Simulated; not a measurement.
**The hydrogen interstitial H_i (bond centre, by C) in SiC (F-43m) at charge +1**

One charge state (+1) of a hydrogen interstitial in SiC (F-43m), run in a cell of 54 host atoms with 1 H put in.

Program: an electronic-structure code. Level of theory: plane-wave PAW DFT, r2SCAN; relaxation and single points of a defect supercell at fixed charge in a uniform background. Results are calculated unless marked as measured.

## Step 1: The starting structure

The cell holds 55 atoms: 27 Si, 27 C and 1 H. Its edges and angles: a = 9.242 Å, b = 9.242 Å, c = 9.242 Å, α = 60.0°, β = 60.0°, γ = 60.0°. It derives from SiC (space group F-43m). Nearest the centre at fractional (0.375, 0.375, 0.542): H55 at 0.00 Å, Si29 at 0.94 Å, C28 at 0.94 Å, C30 at 2.37 Å, C24 at 2.37 Å, C12 at 2.37 Å, Si33 at 2.37 Å, Si45 at 2.37 Å. The cell carries charge +1.

The host's dielectric constants go in as inputs: 7.06 for the electrons alone, 10.43 with the ions, computed on the host (DFPT, PBEsol, on the r2SCAN cell), and a cell off the functional's own equilibrium shifts the ionic part.

The cell's shortest repeat is 9.2 Å.

## Step 2: Relaxation, r2SCAN

Random displacements of about 0.05 Å break the site symmetry at the start, so that the relaxation can reach a distorted minimum if there is one. Forces are taken on a 2×2×2 shifted mesh. The cell holds 1 electron fewer than the neutral one, with a uniform background that keeps it neutral on the whole.

Input file qp1.relax/input.yaml:

```yaml
crystal:
  lattice:
    - [0.0, 6.53488873, 6.53488873]
    - [6.53488873, 0.0, 6.53488873]
    - [6.53488873, 6.53488873, 0.0]
  atoms:
    - { symbol: Si, position: [0.0, 0.0, 0.0] }
    - { symbol: C, position: [0.08333333, 0.08333333, 0.08333333] }
    - { symbol: Si, position: [0.0, 0.0, 0.33333333] }
    - { symbol: C, position: [0.08333333, 0.08333333, 0.41666667] }
    - { symbol: Si, position: [0.0, 0.0, 0.66666667] }
    - { symbol: C, position: [0.08333333, 0.08333333, 0.75] }
    - { symbol: Si, position: [0.0, 0.33333333, 0.0] }
    - { symbol: C, position: [0.08333333, 0.41666667, 0.08333333] }
    - { symbol: Si, position: [0.0, 0.33333333, 0.33333333] }
    - { symbol: C, position: [0.08333333, 0.41666667, 0.41666667] }
    - { symbol: Si, position: [0.0, 0.33333333, 0.66666667] }
    - { symbol: C, position: [0.08333333, 0.41666667, 0.75] }
    - { symbol: Si, position: [0.0, 0.66666667, 0.0] }
    - { symbol: C, position: [0.08333333, 0.75, 0.08333333] }
    - { symbol: Si, position: [0.0, 0.66666667, 0.33333333] }
    - { symbol: C, position: [0.08333333, 0.75, 0.41666667] }
    - { symbol: Si, position: [0.0, 0.66666667, 0.66666667] }
    - { symbol: C, position: [0.08333333, 0.75, 0.75] }
    - { symbol: Si, position: [0.33333333, 0.0, 0.0] }
    - { symbol: C, position: [0.41666667, 0.08333333, 0.08333333] }
    - { symbol: Si, position: [0.33333333, 0.0, 0.33333333] }
    - { symbol: C, position: [0.41666667, 0.08333333, 0.41666667] }
    - { symbol: Si, position: [0.33333333, 0.0, 0.66666667] }
    - { symbol: C, position: [0.41666667, 0.08333333, 0.75] }
    - { symbol: Si, position: [0.33333333, 0.33333333, 0.0] }
    - { symbol: C, position: [0.41666667, 0.41666667, 0.08333333] }
    - { symbol: Si, position: [0.33333333, 0.33333333, 0.33333333] }
    - { symbol: C, position: [0.41666667, 0.41666667, 0.41666667] }
    - { symbol: Si, position: [0.33333333, 0.33333333, 0.66666667] }
    - { symbol: C, position: [0.41666667, 0.41666667, 0.75] }
    - { symbol: Si, position: [0.33333333, 0.66666667, 0.0] }
    - { symbol: C, position: [0.41666667, 0.75, 0.08333333] }
    - { symbol: Si, position: [0.33333333, 0.66666667, 0.33333333] }
    - { symbol: C, position: [0.41666667, 0.75, 0.41666667] }
    - { symbol: Si, position: [0.33333333, 0.66666667, 0.66666667] }
    - { symbol: C, position: [0.41666667, 0.75, 0.75] }
    - { symbol: Si, position: [0.66666667, 0.0, 0.0] }
    - { symbol: C, position: [0.75, 0.08333333, 0.08333333] }
    - { symbol: Si, position: [0.66666667, 0.0, 0.33333333] }
    - { symbol: C, position: [0.75, 0.08333333, 0.41666667] }
    - { symbol: Si, position: [0.66666667, 0.0, 0.66666667] }
    - { symbol: C, position: [0.75, 0.08333333, 0.75] }
    - { symbol: Si, position: [0.66666667, 0.33333333, 0.0] }
    - { symbol: C, position: [0.75, 0.41666667, 0.08333333] }
    - { symbol: Si, position: [0.66666667, 0.33333333, 0.33333333] }
    - { symbol: C, position: [0.75, 0.41666667, 0.41666667] }
    - { symbol: Si, position: [0.66666667, 0.33333333, 0.66666667] }
    - { symbol: C, position: [0.75, 0.41666667, 0.75] }
    - { symbol: Si, position: [0.66666667, 0.66666667, 0.0] }
    - { symbol: C, position: [0.75, 0.75, 0.08333333] }
    - { symbol: Si, position: [0.66666667, 0.66666667, 0.33333333] }
    - { symbol: C, position: [0.75, 0.75, 0.41666667] }
    - { symbol: Si, position: [0.66666667, 0.66666667, 0.66666667] }
    - { symbol: C, position: [0.75, 0.75, 0.75] }
    - { symbol: H, position: [0.375, 0.375, 0.541667] }
  host:
    repeats: [3, 3, 3]
    atoms:
      - { symbol: Si, position: [0.0, 0.0, 0.0] }
      - { symbol: C, position: [0.25, 0.25, 0.25] }
total_charge: 1
basis:
  ecutwfc: 500
  xc_grid: 2
hamiltonian:
  xc: r2scan
  pseudopotentials: { kind: paw, paw: { folder: soft_1 } }
kpoints:
  mp_grid: { grid: [2, 2, 2], shift: [0.5, 0.5, 0.5] }
scf:
  occupations: { method: fixed }
  max_iter: 60
output:
  forces: true
  charged_corrections:
    epsilon: 7.06
    static_epsilon: 10.43
    defect_position: [0.375, 0.375, 0.541667]
relax:
  f_tol: 0.02
  max_steps: 80
  random_displacement: { amplitude: 0.05, seed: 2478 }
checkpoint:
  write: "../qp1.relax.run"
  compress: false
  write_wavefunctions: true
  write_every: 100000
```

Run with:

```bash
dft run input.yaml --threads 4 --pin off --max-ram 7536MiB --backend cpu --events-out ev --progress --plain --runs-dir out
```

Numbers of over 12 decimals in the logs are rounded to 6 here.

The log of the run:

```text
[... repeated set-up lines and file paths are left out, and long positions are rounded to six places ...]
Engine: dft, aarch64-unknown-linux-gnu
Pseudopotentials: kind: paw
Pseudopotential: Si, paw, valence charge 4, recommended cutoff 500 eV (meta_gga), soft_1/Si.paw
Pseudopotential: C, paw, valence charge 4, recommended cutoff 500 eV (meta_gga), soft_1/C.paw
Pseudopotential: H, paw, valence charge 1, recommended cutoff 500 eV (meta_gga), soft_1/H.paw
Functional definition: r2SCAN
  parameter k0 = 0.174
  parameter k1 = 0.065
  parameter a1 = 4.9479
  exchange = r2scan_x(k0 = k0, k1 = k1, a1 = a1)
  correlation = r2scan_c
Crystal: 55 atoms, lattice volume = 558.142 Å³
Basis set: ecut = 500 eV, 14163 PW (Γ), exchange–correlation on 144×144×144 points (8 copies of the dense FFT grid, shifted against one another)
Bands: 163, of which v1, the nominal top of the filled ones, is band 108 counted from 1 (107 counted from 0)
Symmetry: 1 space group operations
k-points: 4 of 8 (time reversal used)
Non-local potential: Si, projectors of the file, l = 0: 2, l = 1: 2, l = 2: 1
Non-local potential: C, projectors of the file, l = 0: 2, l = 1: 2, l = 2: 1
Non-local potential: H, projectors of the file, l = 0: 2, l = 1: 1
PAW form: soft (Blöchl's): semilocal exchange-correlation on the pseudo side does not see the compensation charge
PAW frozen core: Si, regenerated for the run's functional (the file was generated under x = pbe(κ = 0.804, μ = 0.219515), c = pbe(β = 0.066725))
PAW frozen core: C, regenerated for the run's functional (the file was generated under x = pbe(κ = 0.804, μ = 0.219515), c = pbe(β = 0.066725))
PAW one-centre angular grid: Si, 302 points (default); XC on 160 Gauss nodes
PAW one-centre angular grid: C, 302 points (default); XC on 219 of its mesh's 2255 points in the sphere
PAW one-centre angular grid: H, 302 points (default); XC on 160 Gauss nodes
Initial density: superposition of atomic densities (chi_scale 0.1, normalization cell, long waves kept (reshape's long-wave potential 0.01 eV rms))
Initial wavefunctions: pseudopotential atomic-orbital guess
Functional: x = r2scan, c = r2scan; τ floored in thin density (d = 2e-4 eV/Å³)
SCF iter   1: F=—  HF=-24114.323539 eV  |F-HF|=—  |Δ(HF+E_count)|=         —  Δρ=1.38e-1  dr2=1.30e2  dr2_τ=1.45e1  ethr=3.10e-3  ⟨swp⟩=5.0  Hψ=2272  notcnv=0  defer=208
preconditioner: auto → Resta (q_TF=auto, 2.329 Å⁻¹)  ε∞=3.8  [insulator: Δε(μ)=3.734 eV  Ē_g=13.738 eV  n_scr=112 (ndim 8)  ℏωp=23.1 eV  f_vac=0.000  ε∞_Penn≈3.8]
SCF iter   2: F=—  HF=-24081.414013 eV  |F-HF|=—  |Δ(HF+E_count)|=    3.29e1  Δρ=5.16e-2  dr2=1.37e1  dr2_τ=1.47e0  ethr=3.10e-3  ⟨swp⟩=3.8  Hψ=1475  notcnv=0  defer=200
SCF iter   3: F=—  HF=-24082.005634 eV  |F-HF|=—  |Δ(HF+E_count)|=   5.92e-1  Δρ=1.93e-2  dr2=1.35e0  dr2_τ=4.71e-2  ethr=3.10e-3  ⟨swp⟩=2.0  Hψ=903  notcnv=0  defer=208
SCF iter   4: F=—  HF=-24082.247751 eV  |F-HF|=—  |Δ(HF+E_count)|=   2.42e-1  Δρ=1.73e-3  dr2=1.06e-2  dr2_τ=1.50e-3  ethr=6.26e-4  ⟨swp⟩=2.0  Hψ=903  notcnv=0  defer=208
SCF iter   5: F=—  HF=-24082.250039 eV  |F-HF|=—  |Δ(HF+E_count)|=   2.29e-3  Δρ=4.10e-4  dr2=9.26e-4  dr2_τ=1.03e-4  ethr=4.90e-6  ⟨swp⟩=2.8  Hψ=902  notcnv=0  defer=212
SCF iter   6: F=—  HF=-24082.250018 eV  |F-HF|=—  |Δ(HF+E_count)|=   2.10e-5  Δρ=1.16e-4  dr2=8.17e-5  dr2_τ=1.03e-5  ethr=4.29e-7  ⟨swp⟩=2.0  Hψ=1084  notcnv=0  defer=212
SCF iter   7: F=-24082.250020 eV  HF=-24082.250019 eV  |F-HF|=2.43e-7  |Δ(HF+E_count)|=   1.34e-6  Δρ=2.80e-5  dr2=3.65e-6  dr2_τ=2.85e-7  ethr=4.63e-9  ⟨swp⟩=5.0  Hψ=2246  notcnv=0
SCF 1 converged in 7 iterations: F = -24082.250020 eV  dr2 = 3.65e-6
  greatest PAW one-centre occupation: 0.681 electrons in one spin orbital (limit 2), on the C atom at site 27 (counted from 0), in its partial waves of l = 0
relax step   1: F+E_penalty+E_count = -24082.25001971 eV  Δ(F+E_penalty+E_count) = +0.000e0 eV  max|allowed force component| = 1.645e1 eV/Å  Δτ_max = 0.0000 Å  (7 SCF iters, dr2 threshold 1.00e-5 eV, accepted)
[... the SCF cycles and remarks between the steps are left out from here to the last step ...]
relax step   2: F+E_penalty+E_count = -24087.12061333 eV  Δ(F+E_penalty+E_count) = -4.871e0 eV  max|allowed force component| = 8.160e0 eV/Å  Δτ_max = 0.1108 Å  (5 SCF iters, dr2 threshold 1.00e-4 eV, accepted)
relax step   3: F+E_penalty+E_count = -24089.61864614 eV  Δ(F+E_penalty+E_count) = -2.498e0 eV  max|allowed force component| = 3.391e0 eV/Å  Δτ_max = 0.1939 Å  (6 SCF iters, dr2 threshold 1.00e-4 eV, accepted)
relax step   4: F+E_penalty+E_count = -24090.09727094 eV  Δ(F+E_penalty+E_count) = -4.786e-1 eV  max|allowed force component| = 5.215e-1 eV/Å  Δτ_max = 0.2000 Å  (5 SCF iters, dr2 threshold 1.00e-4 eV, accepted)
relax step   5: F+E_penalty+E_count = -24090.20938828 eV  Δ(F+E_penalty+E_count) = -1.121e-1 eV  max|allowed force component| = 3.737e-1 eV/Å  Δτ_max = 0.2000 Å  (5 SCF iters, dr2 threshold 1.70e-5 eV, accepted)
relax step   6: F+E_penalty+E_count = -24090.27554258 eV  Δ(F+E_penalty+E_count) = -6.615e-2 eV  max|allowed force component| = 4.211e-1 eV/Å  Δτ_max = 0.1815 Å  (5 SCF iters, dr2 threshold 8.73e-6 eV, accepted)
relax step   7: F+E_penalty+E_count = -24090.35636130 eV  Δ(F+E_penalty+E_count) = -8.082e-2 eV  max|allowed force component| = 4.152e-1 eV/Å  Δτ_max = 0.2000 Å  (4 SCF iters, dr2 threshold 9.11e-5 eV, accepted)
relax step   8: F+E_penalty+E_count = -24090.37435901 eV  Δ(F+E_penalty+E_count) = -1.800e-2 eV  max|allowed force component| = 7.420e-1 eV/Å  Δτ_max = 0.2000 Å  (5 SCF iters, dr2 threshold 1.00e-4 eV, accepted)
relax step   9: F+E_penalty+E_count = -24090.42638369 eV  Δ(F+E_penalty+E_count) = -5.202e-2 eV  max|allowed force component| = 2.450e-1 eV/Å  Δτ_max = 0.1754 Å  (4 SCF iters, dr2 threshold 1.00e-4 eV, accepted)
relax step  10: F+E_penalty+E_count = -24090.42903540 eV  Δ(F+E_penalty+E_count) = -2.652e-3 eV  max|allowed force component| = 4.042e-2 eV/Å  Δτ_max = 0.0655 Å  (4 SCF iters, dr2 threshold 6.55e-6 eV, accepted)
SCF iter   1: F=—  HF=-24090.429526 eV  |F-HF|=—  |Δ(HF+E_count)|=         —  Δρ=5.33e-4  dr2=1.17e-3  dr2_τ=3.61e-4  ethr=6.08e-6  ⟨swp⟩=5.5  Hψ=1302  notcnv=0  defer=212
SCF iter   2: F=—  HF=-24090.429509 eV  |F-HF|=—  |Δ(HF+E_count)|=   1.66e-5  Δρ=2.89e-4  dr2=2.89e-4  dr2_τ=6.30e-6  ethr=5.43e-7  ⟨swp⟩=2.2  Hψ=1064  notcnv=0  defer=212
SCF iter   3: F=—  HF=-24090.429501 eV  |F-HF|=—  |Δ(HF+E_count)|=   8.09e-6  Δρ=3.83e-5  dr2=5.54e-6  dr2_τ=8.71e-7  ethr=1.34e-7  ⟨swp⟩=2.0  Hψ=883  notcnv=0  defer=208
SCF iter   4: F=—  HF=-24090.429283 eV  |F-HF|=—  |Δ(HF+E_count)|=   2.18e-4  Δρ=1.03e-5  dr2=4.45e-7  dr2_τ=5.71e-8  ethr=2.56e-9  ⟨swp⟩=2.0  Hψ=890  notcnv=0  defer=195
SCF iter   5: F=-24090.429283 eV  HF=-24090.429283 eV  |F-HF|=9.38e-9  |Δ(HF+E_count)|=   1.56e-7  Δρ=2.14e-6  dr2=1.95e-8  dr2_τ=2.20e-9  ethr=4.63e-11  ⟨swp⟩=5.0  Hψ=2259  notcnv=0
SCF 11 converged in 5 iterations: F = -24090.429283 eV  dr2 = 1.95e-8
relax step  11: F+E_penalty+E_count = -24090.42928338 eV  Δ(F+E_penalty+E_count) = -2.480e-4 eV  max|allowed force component| = 6.345e-3 eV/Å  Δτ_max = 0.0206 Å  (5 SCF iters, accepted)
NSCF: frozen V_eff on 4 k-points
the band table was solved once a step of the walk had ended and its energy, with any forces and stress, was formed, with the checks that follow a solve (3794 applications of the Hamiltonian). They found nothing against the state; [...]
iter 1 solved again at ethr=9.04e-12 eV; its pass at ethr=3.10e-3 eV (dr2=1.95e-8 eV) is discarded
SCF iter   1: F=—  HF=-24090.429283 eV  |F-HF|=—  |Δ(HF+E_count)|=         —  Δρ=2.14e-6  dr2=1.95e-8  dr2_τ=2.20e-9  ethr=9.04e-12  ⟨swp⟩=1.0  Hψ=1820  notcnv=0
SCF iter   2: F=-24090.429283 eV  HF=-24090.429283 eV  |F-HF|=5.29e-9  |Δ(HF+E_count)|=   7.66e-9  Δρ=1.25e-6  dr2=6.42e-9  dr2_τ=2.23e-10  ethr=9.04e-12  ⟨swp⟩=3.0  Hψ=1524  notcnv=0
SCF 12 converged in 2 iterations: F = -24090.429283 eV  dr2 = 6.42e-9
NSCF: frozen V_eff on 4 k-points
the band table was solved once a step of the walk had ended and its energy, with any forces and stress, was formed, with the checks that follow a solve (2429 applications of the Hamiltonian). They found nothing against the state; [...]
SCF converged after 2 iterations
Free energy (F): -24090.429283 eV
Harris-Foulkes:  -24090.429283 eV  (|F-HF|=5.29e-9)
Internal energy: -24090.429283 eV  (E = F + TS)
E sigma→0 (E₀):  -24090.429283 eV
Fermi energy:    9.296265 eV
--- Per-component energies (eV) ---
  E_band       = 685.561868
  E_kinetic    = 3614.546983
  E_local      = -2572.598239  (includes V_loc(G=0)·N_el)
  E_nonlocal   = 1184.720449
  E_hartree    = 872.860259
  E_xc         = -2739.025075
  E_vxc        = -3181.135663  (∫ρ·V_xc dr)
  E_paw        = -16737.947964  (= ΣΔE_a)
  E_vpaw       = -253.603381  (= ΣTr[D̂ρ^β])
  E_aug_tail   = 0.000313  (compensation charges beyond the density's cutoff)
  E_vtau       = 147.910872  (kinetic-family band-sum trace: ∫τ·v_τ [+ j·A + Jᵃ·Aᵃ] dr)
  E_ewald      = -7710.253419
  E_core_change = -2.732589  (= ΣΔE_core)
  E_smearing   = -0.000000  (= −TS)
  E_closure    = -0.000000  (closes the sum)
  E_deformation_potential = 18.133696  (in the stress; not in F)
  Σ components = -24090.429283   (vs F -24090.429283, Δ=0.00e0)
--- Forces (eV/Å), atoms counted from 1 ---
  atom   1  Si    -0.00083284    -0.00114047    -0.00102583
  atom   2  C      0.00020682    -0.00011880    -0.00037441
  [... 9 atoms left out ...]
  atom  12  C     -0.00093461    -0.00113397     0.00175191
  [... 11 atoms left out ...]
  atom  24  C     -0.00138572    -0.00642927     0.00174492
  [... 2 atoms left out ...]
  atom  27  Si     0.00274378     0.00089914    -0.00477086
  atom  28  C      0.00307353    -0.00217696     0.00323759
  atom  29  Si     0.00155855     0.00249728     0.00146381
  atom  30  C      0.00163866    -0.00181229    -0.00042419
  [... 2 atoms left out ...]
  atom  33  Si     0.00246012    -0.00119810    -0.00402985
  [... 11 atoms left out ...]
  atom  45  Si     0.00031596     0.00610652    -0.00039717
  [... 1 atom left out ...]
  atom  47  Si    -0.00086338    -0.00115811     0.00096399
  [... 7 atoms left out ...]
  atom  55  H     -0.00561051     0.00056921    -0.00254670
  max |Σ_I F_I| component: 7.58e-3 eV/Å
--- Charged-cell corrections in eV (Makov–Payne, q = +1.000 e, ε = 10.430) ---
  F (periodic)     = -24090.429283  (uncorrected; the corrections below are reported, never added to it)
  E_corr1          = +0.242156  (monopole, q²α_M/2εL)
  F Makov-Payne    = -24090.187127  (F + E_corr1; no measured alignment; for a localised charge, not one spread in a band: unchecked)
  no potential alignment in this run, which stands beside a crystal: run the host's input off dft write-host-input, and read the two finished runs by dft place-levels (neither reads a slab, a wire or a sheet, whose cell leaves a vacuum)
--- Band table (eV) ---
  k-point 0: bands = ["-6.8756", "-5.9155", "-5.3317", "-4.8722", [... 155 left out ...] "17.9025", "18.3147", "18.4076", "18.4146"]
  k-point 1: bands = ["-6.6492", "-6.0520", "-5.6944", "-5.3259", [... 155 left out ...] "18.0082", "18.0433", "18.0564", "18.2190"]
  [... further k-points left out ...]
--- Relaxed structure (11 steps of the walk, 11 accepted, 0 SCFs on fresh bases) ---
  F+E_penalty+E_count = -24090.42928338 eV   max|allowed force component| = 6.345e-3 eV/Å
  atoms:
    - { symbol: Si, position: [-0.001825, 0.002673, 0.000683] }
    - { symbol: C, position: [0.081854, 0.085159, 0.084582] }
    [... 9 atoms left out ...]
    - { symbol: C, position: [0.080941, 0.420183, 0.751413] }
    [... 11 atoms left out ...]
    - { symbol: C, position: [0.414368, 0.086810, 0.751739] }
    [... 2 atoms left out ...]
    - { symbol: Si, position: [0.324868, 0.336553, 0.323672] }
    - { symbol: C, position: [0.420581, 0.412013, 0.419577] }
    - { symbol: Si, position: [0.326344, 0.336447, 0.682276] }
    - { symbol: C, position: [0.416227, 0.420548, 0.752289] }
    [... 2 atoms left out ...]
    - { symbol: Si, position: [0.328264, 0.671526, 0.334278] }
    [... 11 atoms left out ...]
    - { symbol: Si, position: [0.675903, 0.335079, 0.329594] }
    [... 1 atom left out ...]
    - { symbol: Si, position: [0.666695, 0.335483, 0.667786] }
    [... 7 atoms left out ...]
    - { symbol: H, position: [0.435510, 0.269341, 0.477093] }
```

The job ended after 3.3 min (4 threads of Arm Neoverse V2, shared host; peak memory 2.7 GiB).

Step by step:

```csv
step,energy less that of the first step (eV),largest force component (eV/Å)
1,0.0000,16.4453
2,-4.8706,8.1601
3,-7.3686,3.3913
4,-7.8473,0.5215
5,-7.9594,0.3737
6,-8.0255,0.4211
7,-8.1063,0.4152
8,-8.1243,0.7420
9,-8.1764,0.2450
10,-8.1790,0.0404
11,-8.1793,0.0063
```

The atoms that moved most (Å, from the sites as typed, ahead of the random displacement, the mean shift of all atoms taken out):

```csv
atom,dx,dy,dz,length
H55,-1.114,-0.022,-0.296,1.153
Si29,0.121,0.061,-0.026,0.138
Si27,-0.044,-0.113,-0.035,0.126
Si45,-0.014,0.041,0.071,0.083
C28,-0.013,0.050,-0.005,0.052
C30,0.039,0.017,0.022,0.048
Si33,0.036,-0.022,-0.002,0.043
Si17,0.035,-0.001,0.004,0.035
```

The largest force component ends at 0.0063 eV/Å, within the tolerance of 0.02 eV/Å. The energy fell by 8.18 eV, counted from the randomly displaced start.

Neighbours of H55 at the end:

```csv
atom,distance (Å)
C28,1.109
Si27,1.837
Si29,1.907
C22,2.141
Si45,2.158
C24,2.209
C40,2.446
Si23,2.543
```

(Continued in part 2 of 2.)

[Logs are printed without paths, hosts, clocks, repeated set-up lines and the standing remarks that a program may print on its own settings, such as how far it seeks lower states.]

[Hosts, paths, dates, database ids (printed as entryN), source tags and the programs' standing remarks are cut or masked in the printed files.]

[A defect's name tells the site on which it was built; relaxed atoms can leave that site.]

[For some hosts the program warned that the k-mesh of the response run may be too coarse for force constants and the static dielectric constant; such warnings are not shown here.]
